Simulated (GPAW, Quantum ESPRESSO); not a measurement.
# Core-hole calculation of the Al K edge in Al (Aluminum, Fm-3m)

Do two independent programs agree on the Al K edge of Al (Aluminum, Fm-3m)? The same cell and functional are run with XSpectra and with GPAW.

Main program and level: Quantum ESPRESSO 7.5; core-hole supercells, plane-wave PAW LDA (first program; GPAW 26.7.0 follows as the second).

**1. The starting structure**

Symmetry: Fm-3m, No. 225, cubic system. The conventional cell has a = 4.050 Å, b = 4.050 Å, c = 4.050 Å, α = 90.00°, β = 90.00°, γ = 90.00°. Nearest to Al lie 12 Al at 2.86 Å.

**2. The field without a hole (Quantum ESPRESSO)**

The ground state comes first: it tells whether the system has a gap, which decides how the excited electron is treated.

The PAW data sets are made with ld1.x, with reconstruction data.

The input, scf.in:

```
&control
   calculation='scf', prefix='x', pseudo_dir='../pp', outdir='tmp', tprnfor=.true.
/
&system
   ibrav=0, nat=1, ntyp=1, nbnd=6
   ecutwfc=40, ecutrho=220
   occupations='smearing', smearing='mv', degauss=0.015
/
&electrons
   conv_thr=1.0e-08, electron_maxstep=120
   mixing_beta=0.5
/
ATOMIC_SPECIES
Al3 1.0 Al.lda-nl-kjpaw.UPF
CELL_PARAMETERS angstrom
  0.00000000 2.02480500 2.02480500
  2.02480500 0.00000000 2.02480500
  2.02480500 2.02480500 0.00000000
ATOMIC_POSITIONS crystal
Al3  0.00000000 0.00000000 0.00000000
K_POINTS automatic
11 11 11 0 0 0
```

Launch:

```console
> OMP_NUM_THREADS=1 mpirun --oversubscribe --bind-to none -np 4 pw.x -nk 4 -in scf.in > scf.out
```

Output:

```text
     [... banner and references ...]
using ibrav=0 with symmetry is DISCOURAGED, use correct ibrav instead

     G-vector sticks info
     --------------------

     Using Slab Decomposition

     bravais-lattice index     =            0
     lattice parameter (alat)  =       5.4112  a.u.
     unit-cell volume          =     112.0408 (a.u.)^3
     number of atoms/cell      =            1
     number of atomic types    =            1
     number of electrons       =         3.00
     number of Kohn-Sham states=            6
     kinetic-energy cutoff     =      40.0000  Ry
     charge density cutoff     =     220.0000  Ry
     scf convergence threshold =      1.0E-08
     mixing beta               =       0.5000
     number of iterations used =            8  plain     mixing
     Exchange-correlation= SLA  PZ   NOGX NOGC
                           (   1   1   0   0   0   0   0)

     celldm(1)=   5.411243  celldm(2)=   0.000000  celldm(3)=   0.000000
     celldm(4)=   0.000000  celldm(5)=   0.000000  celldm(6)=   0.000000

     crystal axes: (cart. coord. in units of alat)
               a(1) = (   0.000000   0.707107   0.707107 )
               a(2) = (   0.707107   0.000000   0.707107 )
               a(3) = (   0.707107   0.707107   0.000000 )

     reciprocal axes: (cart. coord. in units 2 pi/alat)
               b(1) = ( -0.707107  0.707107  0.707107 )
               b(2) = (  0.707107 -0.707107  0.707107 )
               b(3) = (  0.707107  0.707107 -0.707107 )

     PseudoPot. #1 for Al:     Pseudo is Projector augmented-wave + core cor, Zval =  3.0

     atomic species   valence    mass     pseudopotential
     Al3               3.00     1.00000     Al( 1.00)

     48 Sym. Ops., with inversion, found

   Cartesian axes

     site n.     atom                  positions (alat units)
         1        Al3    tau(   1) = (   0.0000000   0.0000000   0.0000000  )

     number of k points=    56  Marzari-Vanderbilt smearing, width (Ry)=  0.0150
                       cart. coord. in units 2pi/alat
        k(    1) = (   0.0000000   0.0000000   0.0000000), wk =   0.0015026
        k(    2) = (   0.0642824   0.0642824  -0.0642824), wk =   0.0120210
        k(    3) = (   0.1285649   0.1285649  -0.1285649), wk =   0.0120210
        k(    4) = (   0.1928473   0.1928473  -0.1928473), wk =   0.0120210
        k(    5) = (   0.2571297   0.2571297  -0.2571297), wk =   0.0120210
[...]
k(   54) = (  -0.1285649  -0.3856946   0.6428243), wk =   0.0721262
        k(   55) = (  -0.0642824  -0.4499770   0.7071068), wk =   0.0360631
        k(   56) = (   0.0000000  -0.3856946   0.6428243), wk =   0.0360631

     Dense  grid:     6183 G-vectors     FFT dimensions: (  25,  25,  25)

     Smooth grid:     3839 G-vectors     FFT dimensions: (  24,  24,  24)

     Initial potential from superposition of free atoms

     starting charge       2.9980, renormalised to       3.0000
     Starting wfcs are    4 randomized atomic wfcs +    2 random wfcs
     Checking if some PAW data can be deallocated...

     per-process dynamical memory:     8.9 Mb

     Self-consistent Calculation

     iteration #  1     ecut=    40.00 Ry     beta= 0.50
     Davidson diagonalization with overlap
     ethr =  1.00E-02,  avg # of iterations =  6.0

     Threshold (ethr) on eigenvalues was too large:
     Diagonalizing with lowered threshold

     Davidson diagonalization with overlap
     ethr =  1.85E-04,  avg # of iterations =  3.4

     total energy              =     -37.60883866 Ry
     estimated scf accuracy    <       0.00535536 Ry

     iteration #  2     ecut=    40.00 Ry     beta= 0.50
     Davidson diagonalization with overlap
     ethr =  1.79E-04,  avg # of iterations =  1.1

     total energy              =     -37.60846483 Ry
     estimated scf accuracy    <       0.00115826 Ry

     iteration #  3     ecut=    40.00 Ry     beta= 0.50
     Davidson diagonalization with overlap
     ethr =  3.86E-05,  avg # of iterations =  1.8

     total energy              =     -37.60851009 Ry
     estimated scf accuracy    <       0.00000269 Ry

     iteration #  4     ecut=    40.00 Ry     beta= 0.50
     Davidson diagonalization with overlap
     ethr =  8.96E-08,  avg # of iterations =  4.7

     total energy              =     -37.60851324 Ry
     estimated scf accuracy    <       0.00000008 Ry

     iteration #  5     ecut=    40.00 Ry     beta= 0.50
     Davidson diagonalization with overlap
     ethr =  2.77E-09,  avg # of iterations =  1.9

     total energy              =     -37.60851323 Ry
     estimated scf accuracy    <       0.00000006 Ry

     iteration #  6     ecut=    40.00 Ry     beta= 0.50
     Davidson diagonalization with overlap
     ethr =  1.91E-09,  avg # of iterations =  1.0

     End of self-consistent calculation

          k = 0.0000 0.0000 0.0000 (   531 PWs)   bands (ev):

    -3.4422  20.1588  20.1588  21.4146  21.4146  21.4146

          k = 0.0643 0.0643-0.0643 (   495 PWs)   bands (ev):

    -3.2190  17.2344  19.4709  19.4709  22.2122  22.4265

          k = 0.1286 0.1286-0.1286 (   489 PWs)   bands (ev):

    -2.5515  13.6168  18.7279  18.7280  22.0363  23.2490

          k = 0.1928 0.1928-0.1928 (   483 PWs)   bands (ev):

    -1.4459  10.2107  18.3168  18.3168  21.7843  21.8478

          k = 0.2571 0.2571-0.2571 (   483 PWs)   bands (ev):

     0.0880   7.1213  18.2689  18.2689  20.3815  20.3815

          k = 0.3214 0.3214-0.3214 (   470 PWs)   bands (ev):

[...]
k =-0.2571-0.3857 0.3857 (   477 PWs)   bands (ev):

[...]
k =-0.1928-0.3214 0.3214 (   477 PWs)   bands (ev):

[...]
k =-0.1286-0.2571 0.2571 (   483 PWs)   bands (ev):

[...]
k =-0.0643-0.1928 0.1928 (   485 PWs)   bands (ev):

[...]
k =-0.0000-0.1286 0.1286 (   493 PWs)   bands (ev):

[...]
k = 0.0000-0.2571 0.2571 (   485 PWs)   bands (ev):

[...]
k = 0.6428-0.0000 0.0000 (   468 PWs)   bands (ev):

[...]
k = 0.2571 0.1286 0.0000 (   484 PWs)   bands (ev):

[...]
k = 0.3857 0.2571-0.1286 (   477 PWs)   bands (ev):

[...]
k = 0.3857 0.1286-0.0000 (   482 PWs)   bands (ev):

[...]
k = 0.4500 0.1928-0.0643 (   475 PWs)   bands (ev):

[...]
k = 0.0000-0.2571 0.3857 (   480 PWs)   bands (ev):

[...]
k = 0.5143 0.1286 0.0000 (   475 PWs)   bands (ev):

[...]
k = 0.0000-0.3857 0.5143 (   478 PWs)   bands (ev):

[...]
k =-0.1928-0.4500 0.7071 (   479 PWs)   bands (ev):

[...]
k =-0.1286-0.3857 0.6428 (   478 PWs)   bands (ev):

     4.2907   6.5524   9.8689  10.7077  21.6067  22.5003

          k =-0.0643-0.4500 0.7071 (   475 PWs)   bands (ev):

     4.8735   8.1569   8.2036   9.6587  20.2012  21.7955

          k = 0.0000-0.3857 0.6428 (   472 PWs)   bands (ev):

     6.2555   6.5146   7.8769   9.7157  21.4084  24.1486

     the Fermi energy is     7.6339 ev

!    total energy              =     -37.60851323 Ry
     total all-electron energy =      -483.835422 Ry
     estimated scf accuracy    <          1.0E-10 Ry
     smearing contrib. (-TS)   =       0.00002403 Ry
     internal energy E=F+TS    =     -37.60853727 Ry

     The total energy is F=E-TS. E is the sum of the following terms:
     one-electron contribution =       3.15795508 Ry
     hartree contribution      =       0.00623363 Ry
     xc contribution           =      -2.61678619 Ry
     ewald contribution        =      -5.39208485 Ry
     one-center paw contrib.   =     -32.76385493 Ry

     convergence has been achieved in   6 iterations

     Forces acting on atoms (cartesian axes, Ry/au):

     atom    1 type  1   force =     0.00000000    0.00000000    0.00000000

     Total force =     0.000000     Total SCF correction =     0.000000

     XML data file, charge density, pseudopotentials, collected wavefunctions

=------------------------------------------------------------------------------=
   JOB DONE.
=------------------------------------------------------------------------------=
```

Run time: 1.2 s. Hardware: 4 MPI ranks of Arm Neoverse V2, shared host; peak memory 0.04 GiB; 4.4 s of CPU time.

Absorbing atoms carry a label of their own (element plus a letter or digit), as the spectrum program needs them as separate species.

The mesh shows no gap, so the system is treated as a metal and the core electron is put at the Fermi level (neutral cell).

**3. Spectrum without a core hole, Al atom 1 (Quantum ESPRESSO)**

Without a hole the spectrum is the empty density of states of the right symmetry on the absorber, weighted by matrix elements. It needs only the small cell and serves as the baseline.

The absorber has 12 Al at 2.86 Å (cuboctahedral, site symmetry m-3m).

The input, xspectra.in:

```
&input_xspectra
   calculation='xanes_dipole', edge='K'
   prefix='x', outdir='tmp', xiabs=1, xe0=7.6339
   xonly_plot=.false., x_save_file='xanes.sav'
   xniter=3000, xcheck_conv=20, xerror=0.005
   xcoordcrys=.false., xepsilon(1)=1, xepsilon(2)=0, xepsilon(3)=0
/
&plot
   xnepoint=413, xemin=-10, xemax=45, terminator=.true., cut_occ_states=.true.
   xgamma=0.4
/
&pseudos
   filecore='../Al.wfc'
/
&cut_occ
   cut_desmooth=0.1, cut_stepl=0.05, cut_stepu=0.05, cut_ierror=1e-5
/
12 12 12 0 0 0
```

Launch:

```console
> OMP_NUM_THREADS=1 mpirun --oversubscribe --bind-to none -np 4 xspectra.x -nk 4 -in xspectra.in > xspectra.out
```

Output:

```text
     [... banner and references ...]
Reading input_file

     calculation: xanes_dipole

     xepsilon  [cartesian coordinates]:   1.000000   0.000000   0.000000

     xonly_plot: FALSE
        => complete calculation: Lanczos + spectrum plot

     filecore (core-wavefunction file): ../Al.wfc

     main plot parameters:
        cut_occ_states: TRUE
        gamma_mode:  constant
        -> using xgamma [eV]:  0.40
        xemin [eV]: -10.00
        xemax [eV]:  45.00
        xnepoint:  413
        xe0 [eV]:   7.633900 (energy zero read in input file)

[...]
Results of STEP 1 successfully written in x_save_file
     x_save_file name:
     ->  xanes.sav
     x_save_file version:  2

     ... End STEP 1 ...

     ... Begin STEP 2 ...

     The spectrum is calculated using the following parameters:
        xe0 [eV]:    7.6339
        the occupied states are elimintate from the spectrum
        xemin [eV]: -10.00
        xemax [eV]:  45.00
        xnepoint:  413
        constant broadening parameter [eV]:    0.400
        Core level energy [eV]:  -1559.
         (from electron binding energy of neutral atoms in X-ray data booklet)

     Cross-section successfully written in xanes.dat

     ... End STEP 2 ...

                                END JOB XSpectra
```

The job ended after 14 s (4 MPI ranks; peak memory 0.13 GiB).

The Al K spectrum, Al atom 1, no core hole (energy from the energy zero of the input (xe0, at the border of filled and empty states); intensity scaled to a mean of 1 over the first 20 eV; the points at xe0, where the cut of filled states can leave a spike, are interpolated):

```csv
E (eV),intensity
-2.0,0.04
-1.0,0.07
0.0,0.24
1.0,0.59
2.0,0.55
3.0,0.71
4.0,0.82
5.0,0.92
6.0,1.08
7.0,1.08
8.0,1.07
9.0,0.95
10.0,0.92
11.0,1.16
12.0,1.15
13.0,1.21
14.0,1.25
15.0,1.20
16.0,1.34
17.0,1.25
18.0,1.12
19.0,1.01
20.0,1.00
21.0,1.00
22.0,0.83
23.0,0.71
24.0,0.55
25.0,0.35
26.0,0.33
27.0,0.23
28.0,0.22
29.0,0.35
30.0,0.48
31.0,0.66
32.0,1.27
```

Main maxima below 24 eV (height): 1.1 eV (0.60), 6.7 eV (1.21), 10.8 eV (1.19), 12.4 eV (1.30), 13.8 eV (1.27), 15.8 eV (1.45) and 17.2 eV (1.32). A K edge sees empty p states on the absorber.

**4. Another broadening**

The final state's lifetime shortens with energy, so measured features broaden above the edge; the saved Lanczos coefficients are redrawn with a width that grows.

The input, xspectra_plot.in:

```
&input_xspectra
   calculation='xanes_dipole', edge='K'
   prefix='x', outdir='tmp', xiabs=1, xe0=7.6339
   xonly_plot=.true., x_save_file='xanes.sav'
   xniter=3000, xcheck_conv=20, xerror=0.005
   xcoordcrys=.false., xepsilon(1)=1, xepsilon(2)=0, xepsilon(3)=0
/
&plot
   xnepoint=413, xemin=-10, xemax=45, terminator=.true., cut_occ_states=.true.
   gamma_mode='variable', gamma_energy(1)=4, gamma_energy(2)=25, gamma_value(1)=0.3, gamma_value(2)=2.5
/
&pseudos
   filecore='../Al.wfc'
/
&cut_occ
   cut_desmooth=0.1, cut_stepl=0.05, cut_stepu=0.05, cut_ierror=1e-5
/
12 12 12 0 0 0
```

Launch:

```console
> OMP_NUM_THREADS=1 xspectra.x -in xspectra_plot.in > xspectra_plot.out
```

Output:

```text
     [... banner and references ...]
Reading input_file
     -------------------------------------------------------------------------

     calculation: xanes_dipole

     xonly_plot: TRUE
        => only the spectrum plot

     main plot parameters:
        cut_occ_states: TRUE
        gamma_mode:  variable
        -> first, constant up to point ( 4.00, 0.30) [eV]
        -> then, linear up to point (25.00, 2.50) [eV]
        -> finally, constant up to xemax
        xemin [eV]: -10.00
        xemax [eV]:  45.00
        xnepoint:  413
[...]
xemin [eV]: -10.00
        xemax [eV]:  45.00
        xnepoint:  413
        energy-dependent broadening parameter:
         -> first, constant up to point ( 4.00, 0.30) [eV]
         -> then, linear up to point (25.00, 2.50) [eV]
         -> finally, constant up to xemax
        Core level energy [eV]:  -1559.
         (from electron binding energy of neutral atoms in X-ray data booklet)

     Cross-section successfully written in xanes.dat

     -------------------------------------------------------------------------
                                END JOB XSpectra
     -------------------------------------------------------------------------
[key lines of the parts left out:]
Fermi level [eV]:   7.8769
```

Elapsed: 10 s, on 1 MPI rank; peak memory 0.15 GiB.

With a Lorentzian half width 0.3 eV up to 4 eV, rising linearly to 2.5 eV at 25 eV, the maxima are 1.1 eV (0.67), 2.9 eV (0.77), 4.6 eV (0.98), 6.6 eV (1.17) and 15.2 eV (1.21).

**5. Supercell without a hole, the energy reference (Quantum ESPRESSO)**

The photon energy needs a difference of total energies, so the cell and mesh of the coming hole run are first run without a hole.

The input, scf.in:

```
&control
   calculation='scf', prefix='x', pseudo_dir='../pp', outdir='tmp', tprnfor=.true.
/
&system
   ibrav=0, nat=8, ntyp=1, nbnd=16
   ecutwfc=40, ecutrho=220
   occupations='smearing', smearing='mv', degauss=0.015
/
&electrons
   conv_thr=8.0e-08, electron_maxstep=120
   mixing_beta=0.5
/
ATOMIC_SPECIES
Al 1.0 Al.lda-nl-kjpaw.UPF
CELL_PARAMETERS angstrom
  0.00000000 4.04961000 4.04961000
  4.04961000 0.00000000 4.04961000
  4.04961000 4.04961000 0.00000000
ATOMIC_POSITIONS crystal
Al   0.00000000 0.00000000 0.00000000
Al   0.00000000 0.00000000 0.50000000
Al   0.00000000 0.50000000 0.00000000
Al   0.50000000 0.00000000 0.00000000
Al   0.00000000 0.50000000 0.50000000
Al   0.50000000 0.00000000 0.50000000
Al   0.50000000 0.50000000 0.00000000
Al   0.50000000 0.50000000 0.50000000
K_POINTS automatic
6 6 6 0 0 0
```

Launch:

```console
> OMP_NUM_THREADS=1 mpirun --oversubscribe --bind-to none -np 4 pw.x -nk 4 -in scf.in > scf.out
```

Output:

```text
     [... banner and references ...]
[banner, memory and clock lines left out]
Found identity + (  0.0000 -0.0000 -0.5000) symmetry
     This is a supercell, fractional translations are disabled
     using ibrav=0 with symmetry is DISCOURAGED, use correct ibrav instead

     G-vector sticks info

     bravais-lattice index     =            0
     lattice parameter (alat)  =      10.8225  a.u.
     unit-cell volume          =     896.3264 (a.u.)^3
[...]
atom    1 type  1   force =    -0.00000000    0.00000000    0.00000000
     atom    2 type  1   force =    -0.00000000    0.00000000    0.00000000
     atom    3 type  1   force =    -0.00000000   -0.00000000    0.00000000
[...]
atom    7 type  1   force =     0.00000000   -0.00000000   -0.00000000
     atom    8 type  1   force =     0.00000000    0.00000000   -0.00000000

     Total force =     0.000000     Total SCF correction =     0.000000

     XML data file, charge density, pseudopotentials, collected wavefunctions
[key lines of the parts left out:]
!    total energy              =    -300.86725030 Ry
the Fermi energy is     7.4955 ev
convergence has been achieved in   6 iterations
```

Run time: 4.7 s. Hardware: 4 MPI ranks; peak memory 0.08 GiB; 18 s of CPU time.

Reference energy: -52663.319 eV with the cores included.

[end of part 1 of 4]

[Banner, clock and machine lines of the logs are left out without a mark of their own.]

[Logs are printed without paths, hosts, clocks, repeated set-up lines and the standing remarks that a program may print on its own settings, such as how far it seeks lower states.]

[Hosts, paths, dates, database ids (printed as entryN), source tags and the programs' standing remarks are cut or masked in the printed files.]

[Lists of maxima count a maximum above −3 eV only where it reaches 4 % of the highest in the window and stands out from its surroundings by 2 % of it (1.5 % where it reaches 55 %); shoulders and weaker maxima are passed over, and of the rest the first, up to two pre-edge ones and the few strongest are named.]
